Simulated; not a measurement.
# The complex V_N-Be_Ga in GaN (F-43m) at charge +3, part 2 of 2

Aim: the structure, spin and electronic states of V_N-Be_Ga in GaN (F-43m) with charge +3. The model is a cell of 54 host atoms with 1 site emptied and Be put on another atom's site.

Plane-wave PAW DFT, r2SCAN; relaxation and single points of a defect supercell at fixed charge in a uniform background.

So far: Set-up; Relaxing the atoms, r2SCAN.

**3. Single point on the relaxed structure**

Level of this step: plane-wave PAW DFT, r2SCAN; single point of a charged defect supercell on the structure relaxed with r2SCAN; PAW set soft_1.

This run also reports how far each state near the gap is spread, and the spin density at the nuclei.

qp3_M1.point/input.yaml reads:

```yaml
crystal:
  checkpoint: "../qp3_M1.relax.run"
  host: checkpoint
total_charge: 3
basis:
  ecutwfc: 500
  xc_grid: 2
hamiltonian:
  xc: r2scan
  pseudopotentials: { kind: paw, paw: { folder: soft_1 } }
kpoints:
  mp_grid: { grid: [2, 2, 2], shift: [0.5, 0.5, 0.5] }
magnetization:
  spin_polarized: true
  initial_magnetization: 1
  spin_locking: { lock_magnetization: hard }
scf:
  occupations: { method: fixed }
  max_iter: 80
output:
  forces: true
  eigenvalues: true
  charged_corrections:
    epsilon: 6.0
    static_epsilon: 10.56
    defect_position: [0.375, 0.541667, 0.375]
  eigenstates: { localisation: true }
  populations: true
  efg: {}
checkpoint:
  read: "../qp3_M1.relax.run"
  write: "../qp3_M1.point.run"
  compress: false
  write_wavefunctions: false
  write_every: 100000
```

Started as:

```bash
dft run input.yaml --threads 8 --pin off --max-ram 15073MiB --backend cpu --events-out ev --progress --plain --runs-dir out
```

Numbers of over 12 decimals in the logs are rounded to 6 here.

The log of the run:

```text
[...]
crystal.checkpoint: the structure is that of <dir>, a `relax` run, at its step 8: its result, under r2scan at a charge of 3 e; 53 atoms read, 0 with a starting moment; crystal.structure_sha256 for this input is
[...]
Crystal: 53 atoms, lattice volume = 614.353 Å³
Basis set: ecut = 500 eV, 15593 PW (Γ), exchange–correlation on 144×144×144 points (8 copies of the dense FFT grid, shifted against one another)
Bands: 287, of which v1, the nominal top of the filled ones, is band 234 counted from 1 (233 counted from 0)
Symmetry: 1 space group operations
[...]
k-points: 4 of 8 (time reversal used)
[...]
Stability of the state it starts from, as read at its close in the collinear treatment: not read, because the mixer in use, unlike msr1, does not test its closes by its own steps (another_mixer); its run was given moments
Starting moments: Σ|m| = 1 μB on 53 of 53 sites; this step starts from the density that it was given
[...]
SCF iter   1: F=—  HF=-108706.752786 eV  |F-HF|=—  |Δ(HF+E_count)|=         —  Δρ=1.20e-6 (↑1.20e-6 ↓1.18e-6)  dr2=1.81e-8  dr2_τ=9.12e-11  dr2_m=2.99e-12  M=1.000 μB ∫|m|=1.235 μB  β_m=1.20  ethr=3.12e-11  ⟨swp⟩=3.0  Hψ=5676  notcnv=0
[...]
SCF iter   2: F=-108706.752786 eV  HF=-108706.752786 eV  |F-HF|=3.81e-8  |Δ(HF+E_count)|=   3.78e-8  Δρ=9.85e-7 (↑9.81e-7 ↓9.85e-7)  dr2=1.20e-8  dr2_τ=5.50e-11  dr2_m=1.21e-12  M=1.000 μB ∫|m|=1.235 μB  ethr=3.87e-12  ⟨swp⟩=2.0  Hψ=4196  notcnv=0
SCF 1 converged in 2 iterations: F = -108706.752786 eV  dr2 = 1.20e-8
[...]
this state was not tested for a lower state beside it, because the mixer in use, unlike msr1, does not test its closes by its own steps (another_mixer; see scf.mixing.algorithm and scf.lower_state_search)
SCF converged after 2 iterations
Magnetization: 1.0000 μB (234.0000 up, 233.0000 down)
Absolute magnetization: 1.2361 μB (∫|ρ↑−ρ↓|, with the PAW one-centre terms)
[...]
Per-site moments (μB) at R_I (Å): [(0.00161171, 0.801037), (0.031758, 0.801745), (0.000566077, 0.801554), [... 50 left out ...]
Free energy (F): -108706.752786 eV
[...]
Internal energy: -108706.752786 eV  (E = F + TS)
E sigma→0 (E₀):  -108706.752786 eV
Fermi energy:    8.931217 (↑ 8.846833, ↓ 8.931217) eV
[...]
--- Forces (eV/Å), atoms counted from 1 ---
  atom   1  Ga     0.00119350    -0.00167508    -0.00072409
  atom   2  N     -0.00043446     0.00103504     0.00074123
  [... 12 atoms left out ...]
  atom  15  Ga     0.00025710    -0.00651433     0.00153495
  atom  16  N      0.00478593    -0.00010617     0.00356257
  atom  17  Ga     0.00875496     0.00004274     0.00177667
  [... 9 atoms left out ...]
  atom  27  Ga     0.00082648    -0.00706518     0.00324945
  atom  28  Ga    -0.00006062    -0.00076956    -0.00161103
  [... 1 atom left out ...]
  atom  30  Ga    -0.00211957    -0.00379245    -0.00409760
  atom  31  N      0.00664229    -0.00097489     0.00192807
  atom  32  Be    -0.00383302    -0.00580890     0.00295024
  atom  33  N      0.00772200    -0.00234758     0.00148284
  [... 10 atoms left out ...]
  atom  44  Ga    -0.00250965    -0.00265572     0.00176789
  [... 9 atoms left out ...]
  max |Σ_I F_I| component: 2.99e-3 eV/Å
--- PAW observables at the nuclei: V_zz in 10²¹ V/m², potentials from the cell's mean, atoms counted from 1 ---
  [... 28 lines on atoms farther from the defect left out ...]
  atom  15  Ga V_zz =    -2.326478   η = 0.8268   by run symmetry: allowed
            electrostatic potential = -4134.906852 V   contact ρ = 191344.137495 e/Å³   contact ρ_s (e/Å³): all electrons -0.369064, valence -0.364344
  atom  16  N  V_zz =    -1.400085   η = 0.9902   by run symmetry: allowed
[...]
atom  17  Ga V_zz =    +2.346125   η = 0.4028   by run symmetry: allowed
[...]
atom  27  Ga V_zz =   +27.296554   η = 0.0096   by run symmetry: allowed
[...]
atom  28  Ga V_zz =   +27.330563   η = 0.0064   by run symmetry: allowed
[...]
atom  30  Ga V_zz =    -2.344989   η = 0.8241   by run symmetry: allowed
[...]
atom  31  N  V_zz =    -1.397735   η = 0.9928   by run symmetry: allowed
[...]
atom  32  Be V_zz =    +1.318870   η = 0.0272   by run symmetry: allowed
[...]
atom  33  N  V_zz =    -1.814854   η = 0.1767   by run symmetry: allowed
[...]
atom  44  Ga V_zz =   +27.328399   η = 0.0066   by run symmetry: allowed
[...]
--- Charged-cell corrections in eV (Makov–Payne, q = +3.000 e, ε = 6.000 of the electrons, 10.560 with the ions) ---
[...]
E_corr1          = +3.669272  (monopole, q²α_M/2εL)
  F Makov-Payne    = n/a  (the rows are of the electrons' constant alone; dft place-levels tells what screens the charge)
[...]
--- Band table (eV; the first three rows and the last of 8) ---
[...]
[... further k-points left out ...]
--- Löwdin populations: 53 sites ---
  site symbol       q [e]    m [muB]
     0     Ga     12.1237    -0.0090
     1      N      5.7667     0.0423
  [... 12 atoms left out ...]
    14     Ga     12.1255    -0.0068
    15      N      5.9680     0.0414
    16     Ga     12.1261    -0.0071
  [... 9 atoms left out ...]
    26     Ga     12.0928    -0.0024
    27     Ga     12.0936    -0.0024
  [... 1 atom left out ...]
    29     Ga     12.1255    -0.0068
    30      N      5.9677     0.0414
    31     Be      0.4307    -0.0016
    32      N      5.9677     0.0545
  [... 10 atoms left out ...]
    43     Ga     12.0936    -0.0024
  [... 9 atoms left out ...]
  spilling = 0.001985 (of n_electrons = 467.000000)
```

Elapsed: 56 s, on 8 threads of Arm Neoverse V2, shared host; peak memory 7.5 GiB; 6.4 min of CPU time.

From eigenstates.tsv, first k-point; energies on the run's zero. The participation number counts the atoms that a state is spread over, of 53; bands count from 0.

```
spin  band  energy (eV)  occupation  participation  largest share on  share
down   227        8.296        1.00           28.4               N20   0.07
down   228        8.300        1.00           28.1               N53   0.07
down   229        8.360        1.00           29.5               N16   0.07
down   230        8.486        1.00           34.1               N33   0.05
down   231        8.534        1.00           31.0               N33   0.07
down   232        8.931        1.00           28.9               N47   0.05
down   233        8.998        0.00           25.4               N18   0.07
down   234       10.465        0.00           11.6              Ga28   0.16
down   235       12.049        0.00           46.0              Ga27   0.05
down   236       13.024        0.00           15.7              Ga27   0.20
down   237       13.399        0.00           13.3              Ga28   0.17
  up   228        8.250        1.00           25.5               N53   0.08
  up   229        8.264        1.00           28.7               N16   0.08
  up   230        8.409        1.00           32.5               N33   0.06
  up   231        8.412        1.00           34.0               N33   0.05
  up   232        8.843        1.00           29.4               N47   0.05
  up   233        8.847        1.00           27.6               N18   0.06
  up   234       10.458        0.00           11.6              Ga28   0.16
  up   235       12.027        0.00           45.9              Ga27   0.05
  up   236       13.015        0.00           15.8              Ga27   0.20
  up   237       13.386        0.00           13.2              Ga28   0.17
  up   238       13.524        0.00           20.0              Ga27   0.17
```

Löwdin populations of the atoms near the centre, and their excess over far atoms of the same element, which can also hold differences between inequivalent host sites (the log counts sites from 0):

| atom | distance from the centre (Å) | electrons | excess |
| --- | --- | --- | --- |
| Be32 | 1.42 | 0.431 | - |
| N16 | 2.32 | 5.968 | 0.204 |
| N31 | 2.33 | 5.968 | 0.204 |
| N33 | 2.33 | 5.968 | 0.204 |
| Ga27 | 2.79 | 12.093 | -0.029 |
| Ga28 | 2.79 | 12.094 | -0.029 |
| Ga44 | 2.80 | 12.094 | -0.029 |
| Ga15 | 3.28 | 12.125 | 0.003 |

The largest moments in the atoms' spheres: N49 0.07, N18 0.07, N14 0.06, N51 0.05, N35 0.05, N41 0.05 μB.

Isotropic hyperfine couplings from the contact spin densities (Fermi contact term with core polarisation, no dipolar part), the largest:

```csv
atom,isotope,distance from the centre (Å),contact spin density (e/Å³),A (MHz)
Ga13,69Ga,5.59,-0.501,-79.9
Ga52,69Ga,5.58,-0.419,-66.7
Ga50,69Ga,3.30,-0.409,-65.1
Ga34,69Ga,3.29,-0.408,-65.1
Ga36,69Ga,5.13,-0.383,-61.1
Ga5,69Ga,5.13,-0.383,-61.1
Ga1,69Ga,5.12,-0.369,-58.9
Ga15,69Ga,3.28,-0.369,-58.8
Ga30,69Ga,3.28,-0.369,-58.8
Ga48,69Ga,3.30,-0.332,-53.0
```

From the caveats of place-levels on the r2SCAN run of this state at a 2×2×2 shifted mesh, each cut to its opening words:

- charge +3 (1 μB): it parts from the run at its places by a charge that spreads by about 1.5 Å along one vector (1.3 Å or more is wide), by its potential at epsilon 6, taken for [...]
- charge +3 (1 μB): a band-filling correction moves a carrier to the host's band edge, which changes its energy by -0.840 eV
- charge +3 (1 μB): its alignment with the host at atomic sites is doubtful: the mean over the far sites moves by -0.0719 eV from their farther parts to their nearer, more than [...]
- charge +3 (1 μB): the far atoms show a dipole or second moment of the defect's charge, for which the correction takes or leaves out 0.527 eV: further moments aren't read, and [...]
- charge +3 (1 μB): its displacements don't fall off away from the defect: farther atoms stand 0.014 Å off the host's places
- charge +3 (1 μB): filled levels lie above empty ones at the fixed electron count
- charge +3 (1 μB): flagged: stability check not made

**4. Results**

- charge: +3
- total moment: 1.00 μB, locked in the input
- energy gained in the first finished relaxation of this state as set up: 3.94 eV, from the randomly displaced start
- largest displacement from the ideal sites: 0.45 Å
- atoms nearest to the centre: Be 1.42, N 2.32, N 2.33, N 2.33, Ga 2.79, Ga 2.79, Ga 2.80 Å
- states at the filling edge: highest filled above lowest empty
- largest moment in an atom's sphere: 0.07 μB on N49; 2 others come within a tenth of that

At charge +3 the cell relaxes by 3.94 eV from its start (a figure that depends in part on that start) in its first finished relaxation; after the last one (r2SCAN) atoms stand up to 0.45 Å from the ideal sites. place-levels (r2SCAN) holds charge +3 at 1 μB, and puts (+3/+2) at -0.01 eV (with band filling) above the valence top, with a gap of 2.17 eV. The energy fell by 3.935 eV from the randomly displaced start; against the sites as typed, Be32 ends farthest off, by 0.45 Å, once the mean shift is taken out. Against a neutral run at the same places, place-levels reads the difference in charge as wide (1.47 Å where it is widest against the cell, wide from 1.35 Å); the carrier so read can be that of either run. Under r2SCAN at a 2×2×2 shifted mesh, the highest filled level lies above the lowest empty one, over k-points or spin channels, which fixed occupations don't describe. Under r2SCAN at a 2×2×2 shifted mesh, the place-levels run that reads this state adds a band-filling term of -0.84 eV, which it does where it finds carriers beyond a band edge of the host. Under r2SCAN the spin or a carrier reads as spread out; as far as it is, those hyperfine couplings shrink as the cell grows and aren't those of a centre alone. What this leaves open: r2SCAN makes the gap too small and tends to spread out bound carriers.

[Logs are printed without paths, hosts, clocks, repeated set-up lines and the standing remarks that a program may print on its own settings, such as how far it seeks lower states.]

[Hosts, paths, dates, database ids (printed as entryN), source tags and the programs' standing remarks are cut or masked in the printed files.]

[A defect's name tells the site on which it was built; relaxed atoms can leave that site.]

[For some hosts the program warned that the k-mesh of the response run may be too coarse for force constants and the static dielectric constant; such warnings are not shown here.]
